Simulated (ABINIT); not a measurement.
# Mo (Im-3m): electron-phonon coupling, part 2 of 2

Wanted: the coupling constant λ of Mo (Im-3m) at ambient pressure.

ABINIT 10.8.3; DFT LDA, scalar-relativistic, plane waves, PseudoDojo norm-conserving pseudopotentials.

So far. Step 7 (Dispersion): All branches are real along the path. Step 8 (Sums over the zone): At 300 K the heat capacity has reached 92 % of the Dulong-Petit value. The relaxed cell has a = 3.113 Å (conventional setting).

## (10) Coupling on the Fermi surface (continued)

Couplings of single modes at the solved wavevectors; frequencies and widths converted from Hartree. Mode couplings:

```csv
q (fractions),mode,frequency (cm⁻¹),lambda,linewidth (GHz)
0.25 0 0,1,117.8,0.0679,6.43
0.25 0 0,2,137.6,0.0612,7.9
0.25 0 0,3,204.6,0.1777,50.75
0.5 0 0,1,159.4,0.3362,58.26
0.5 0 0,2,205.4,0.0358,10.31
0.5 0 0,3,279.4,0.3382,180.1
0.25 0.25 0,1,193.2,0.1329,33.83
0.25 0.25 0,2,207,0.0786,22.97
0.25 0.25 0,3,248,0.0632,26.51
0.25 0.25 0.25,1,219.7,0.2741,90.19
0.25 0.25 0.25,2,219.7,0.2741,90.19
0.25 0.25 0.25,3,219.7,0.2761,90.84
-0.25 0.25 0.25,1,151.7,0.2306,36.21
-0.25 0.25 0.25,2,151.7,0.2306,36.21
-0.25 0.25 0.25,3,248.1,0.1817,76.29
0.5 0.5 0.25,1,184.3,0.3547,82.2
0.5 0.5 0.25,2,226.6,0.1811,63.45
0.5 0.5 0.25,3,247.9,0.1447,60.62
0.5 0.5 0.5,1,200.1,0.1873,51.16
0.5 0.5 0.5,2,200.1,0.1873,51.16
0.5 0.5 0.5,3,200.1,0.1719,46.94
```

ω_log is not in the output file: it is worked out here from the mode couplings with the weights of the stars. The run also writes an interpolated α²F; it is smeared by 3 meV, which distorts soft spectra, and is not used here.

λ sums to 0.45 on the q mesh, where the acoustic modes at Γ count as zero; the strongest single coupling, 0.35, is that of mode 1 at q = (0.5 0.5 0.25) (the Gaussian sums give totals of 0.49 and 0.58).

## (11) Electron-phonon sums

The same sum with Gaussians of 0.14 eV shows how far λ hangs on the way of summing.

Input file eph.abi:

```
# electron-phonon driver
optdriver 7
eph_task 1
getwfk_filepath "nscfo_WFK"
getddb_filepath "all_DDB"
getdvdb_filepath "all_DVDB"
ddb_ngqpt 4 4 4
eph_intmeth 1
eph_fsmear 0.005
eph_fsewin 0.15
symdynmat 0
dipdip 0
dipquad 0
quadquad 0
ph_ngqpt 12 12 12
ph_nqshift 1
ph_qshift 0.0 0.0 0.0
ph_intmeth 1
ph_smear 3.0 meV
ph_ndivsm 8
ph_nqpath 6
ph_qpath 
    0.0 0.0 0.0
    0.5 -0.5 0.5
    0.0 0.0 0.5
    0.0 0.0 0.0
    0.25 0.25 0.25
    0.5 -0.5 0.5
prtphdos 0

# basis, mesh and filling
ecut 36.0
ngkpt 24 24 24
nshiftk 1
shiftk 0.0 0.0 0.0
istwfk *1
occopt 7
tsmear 0.01
nband 13
nstep 100
diemac 1000000.0
prtebands 0
prtgsr 0

# cell and atoms
acell 5.094382828 5.094382828 5.094382828
rprim 
    -0.5773502692 0.5773502692 0.5773502692
    0.5773502692 -0.5773502692 0.5773502692
    0.5773502692 0.5773502692 -0.5773502692
ntypat 1
znucl 42
natom 1
typat 1
xred 
    0.0 0.0 0.0
pp_dirpath "./pseudo"
pseudos "Mo.upf"
```

On the command line:

```
$ OMP_NUM_THREADS=1 mpirun -n 8 abinit eph.abi > eph.log
```

Run time: 91 s. Hardware: 8 MPI ranks of Intel Xeon 6975P-C (Granite Rapids), shared host; 12 min of CPU time.

Read from the output:

| Item | Value |
| --- | --- |
| electron-phonon coupling constant | 0.494 |
| logarithmic mean frequency weighted by the coupling | 277.5 K |

Couplings of single modes at the solved wavevectors; frequencies and widths converted from Hartree. Mode couplings:

```csv
q (fractions),mode,frequency (cm⁻¹),lambda,linewidth (GHz)
0.25 0 0,1,117.8,0.1156,10.95
0.25 0 0,2,137.6,0.0854,11.02
0.25 0 0,3,204.6,0.1476,42.14
0.5 0 0,1,159.4,0.6342,109.9
0.5 0 0,2,205.4,0.055,15.8
0.5 0 0,3,279.4,0.1222,65.04
0.25 0.25 0,1,193.2,0.1069,27.21
0.25 0.25 0,2,207,0.0903,26.39
0.25 0.25 0,3,248,0.0747,31.34
0.25 0.25 0.25,1,219.7,0.234,77.01
0.25 0.25 0.25,2,219.7,0.234,77.01
0.25 0.25 0.25,3,219.7,0.234,77.01
-0.25 0.25 0.25,1,151.7,0.1772,27.82
-0.25 0.25 0.25,2,151.7,0.1772,27.82
-0.25 0.25 0.25,3,248.1,0.2161,90.72
0.5 0.5 0.25,1,184.3,0.3884,90.01
0.5 0.5 0.25,2,226.6,0.2043,71.57
0.5 0.5 0.25,3,247.9,0.1622,67.96
0.5 0.5 0.5,1,200.1,0.7166,195.7
0.5 0.5 0.5,2,200.1,0.7166,195.7
0.5 0.5 0.5,3,200.1,0.7166,195.7
```

ω_log is not in the output file: it is worked out here from the mode couplings with the weights of the stars. The run also writes an interpolated α²F; it is smeared by 3 meV, which distorts soft spectra, and is not used here.

λ sums to 0.49 on the q mesh, where the acoustic modes at Γ count as zero, against 0.45 by tetrahedra; the strongest single coupling, 0.72, is that of mode 1 at q = (0.5 0.5 0.5).

## (12) Electron-phonon sums

The same sum with Gaussians of 0.27 eV shows how far λ hangs on the way of summing.

eph.abi: that of step 11 with these lines changed.

```diff
@@ -8,3 +8,3 @@
 eph_intmeth 1
-eph_fsmear 0.005
+eph_fsmear 0.01
 eph_fsewin 0.15
```

Wall time 92 s (8 MPI ranks); 12 min of CPU time.

Numbers from this step:

```
electron-phonon coupling constant                   : 0.5789
logarithmic mean frequency weighted by the coupling : 276.1 K
```

Couplings of single modes at the solved wavevectors; frequencies and widths converted from Hartree. Mode couplings:

```csv
q (fractions),mode,frequency (cm⁻¹),lambda,linewidth (GHz)
0.25 0 0,1,117.8,0.1081,10.23
0.25 0 0,2,137.6,0.11,14.19
0.25 0 0,3,204.6,0.1258,35.91
0.5 0 0,1,159.4,0.7088,122.8
0.5 0 0,2,205.4,0.0647,18.61
0.5 0 0,3,279.4,0.1029,54.78
0.25 0.25 0,1,193.2,0.1404,35.73
0.25 0.25 0,2,207,0.1046,30.58
0.25 0.25 0,3,248,0.0893,37.47
0.25 0.25 0.25,1,219.7,0.2127,69.99
0.25 0.25 0.25,2,219.7,0.2127,69.99
0.25 0.25 0.25,3,219.7,0.2127,69.99
-0.25 0.25 0.25,1,151.7,0.277,43.49
-0.25 0.25 0.25,2,151.7,0.277,43.49
-0.25 0.25 0.25,3,248.1,0.2006,84.23
0.5 0.5 0.25,1,184.3,0.4677,108.4
0.5 0.5 0.25,2,226.6,0.2768,96.98
0.5 0.5 0.25,3,247.9,0.1975,82.76
0.5 0.5 0.5,1,200.1,0.8447,230.7
0.5 0.5 0.5,2,200.1,0.8447,230.7
0.5 0.5 0.5,3,200.1,0.8447,230.7
```

ω_log is not in the output file: it is worked out here from the mode couplings with the weights of the stars. The run also writes an interpolated α²F; it is smeared by 3 meV, which distorts soft spectra, and is not used here.

λ sums to 0.58 on the q mesh, where the acoustic modes at Γ count as zero, against 0.45 by tetrahedra; the strongest single coupling, 0.84, is that of mode 1 at q = (0.5 0.5 0.5).

## (13) The ways of summing compared

On a dense enough mesh, tetrahedra and narrow Gaussians give the same coupling.

λ by way of summing:

```csv
Fermi-surface sums,lambda (q mesh),ω_log (K),CPU time (s)
tetrahedra,0.4493,285.5,326.9
Gaussian 0.005 Ha,0.494,277.5,728
Gaussian 0.01 Ha,0.5789,276.1,729.7
```

An estimate of Tc was made after this but is left out: it hangs exponentially on λ, which these sums or this cell don't settle.

On the q mesh λ spans 0.45 to 0.58, so the value hangs on the way of summing and is not settled.

## (14) Results

| Property | Result |
| --- | --- |
| space group after relaxation | Im-3m |
| volume per atom | 15.1 Å³ |
| q mesh | 4×4×4 |
| lowest mode on the q mesh (acoustic ones at the zone centre apart) | 117.9 cm⁻¹ |
| zero-point energy per atom | 37.0 meV |
| heat capacity at 300 K | 23.1 J/(mol atoms K) |
| vibrational entropy at 300 K | 27.8 J/(mol atoms K) |
| electron-phonon coupling constant | 0.449 |
| logarithmic mean frequency weighted by the coupling | 285.5 K |
| density of states at the Fermi level | 0.584 states/eV/cell |
| imaginary modes on the q mesh | none |

In words: These meshes don't fix the electron-phonon coupling of Mo (Im-3m): λ on the q mesh runs from 0.45 to 0.58 with the way of summing. Mo (Im-3m) is dynamically stable on the 4×4×4 mesh; its spectrum reaches 279 cm⁻¹. The base run prints -0.61 GPa, mostly the error of a finite basis; the relaxation, with a smoothed and higher cutoff, had brought the cell to rest. These are harmonic frequencies at zero temperature: anharmonic shifts and linewidths and thermal expansion are left out. In a metal the frequencies hang on the k mesh and the smearing, most of all near Kohn anomalies.

[Host names and launcher messages were left out of these logs when they were recorded.]

[Logs are printed without paths, hosts, clocks, repeated set-up lines and the standing remarks that a program may print on its own settings, such as how far it seeks lower states.]

[Hosts, paths, dates, database ids (printed as entryN), source tags and the programs' standing remarks are cut or masked in the printed files.]
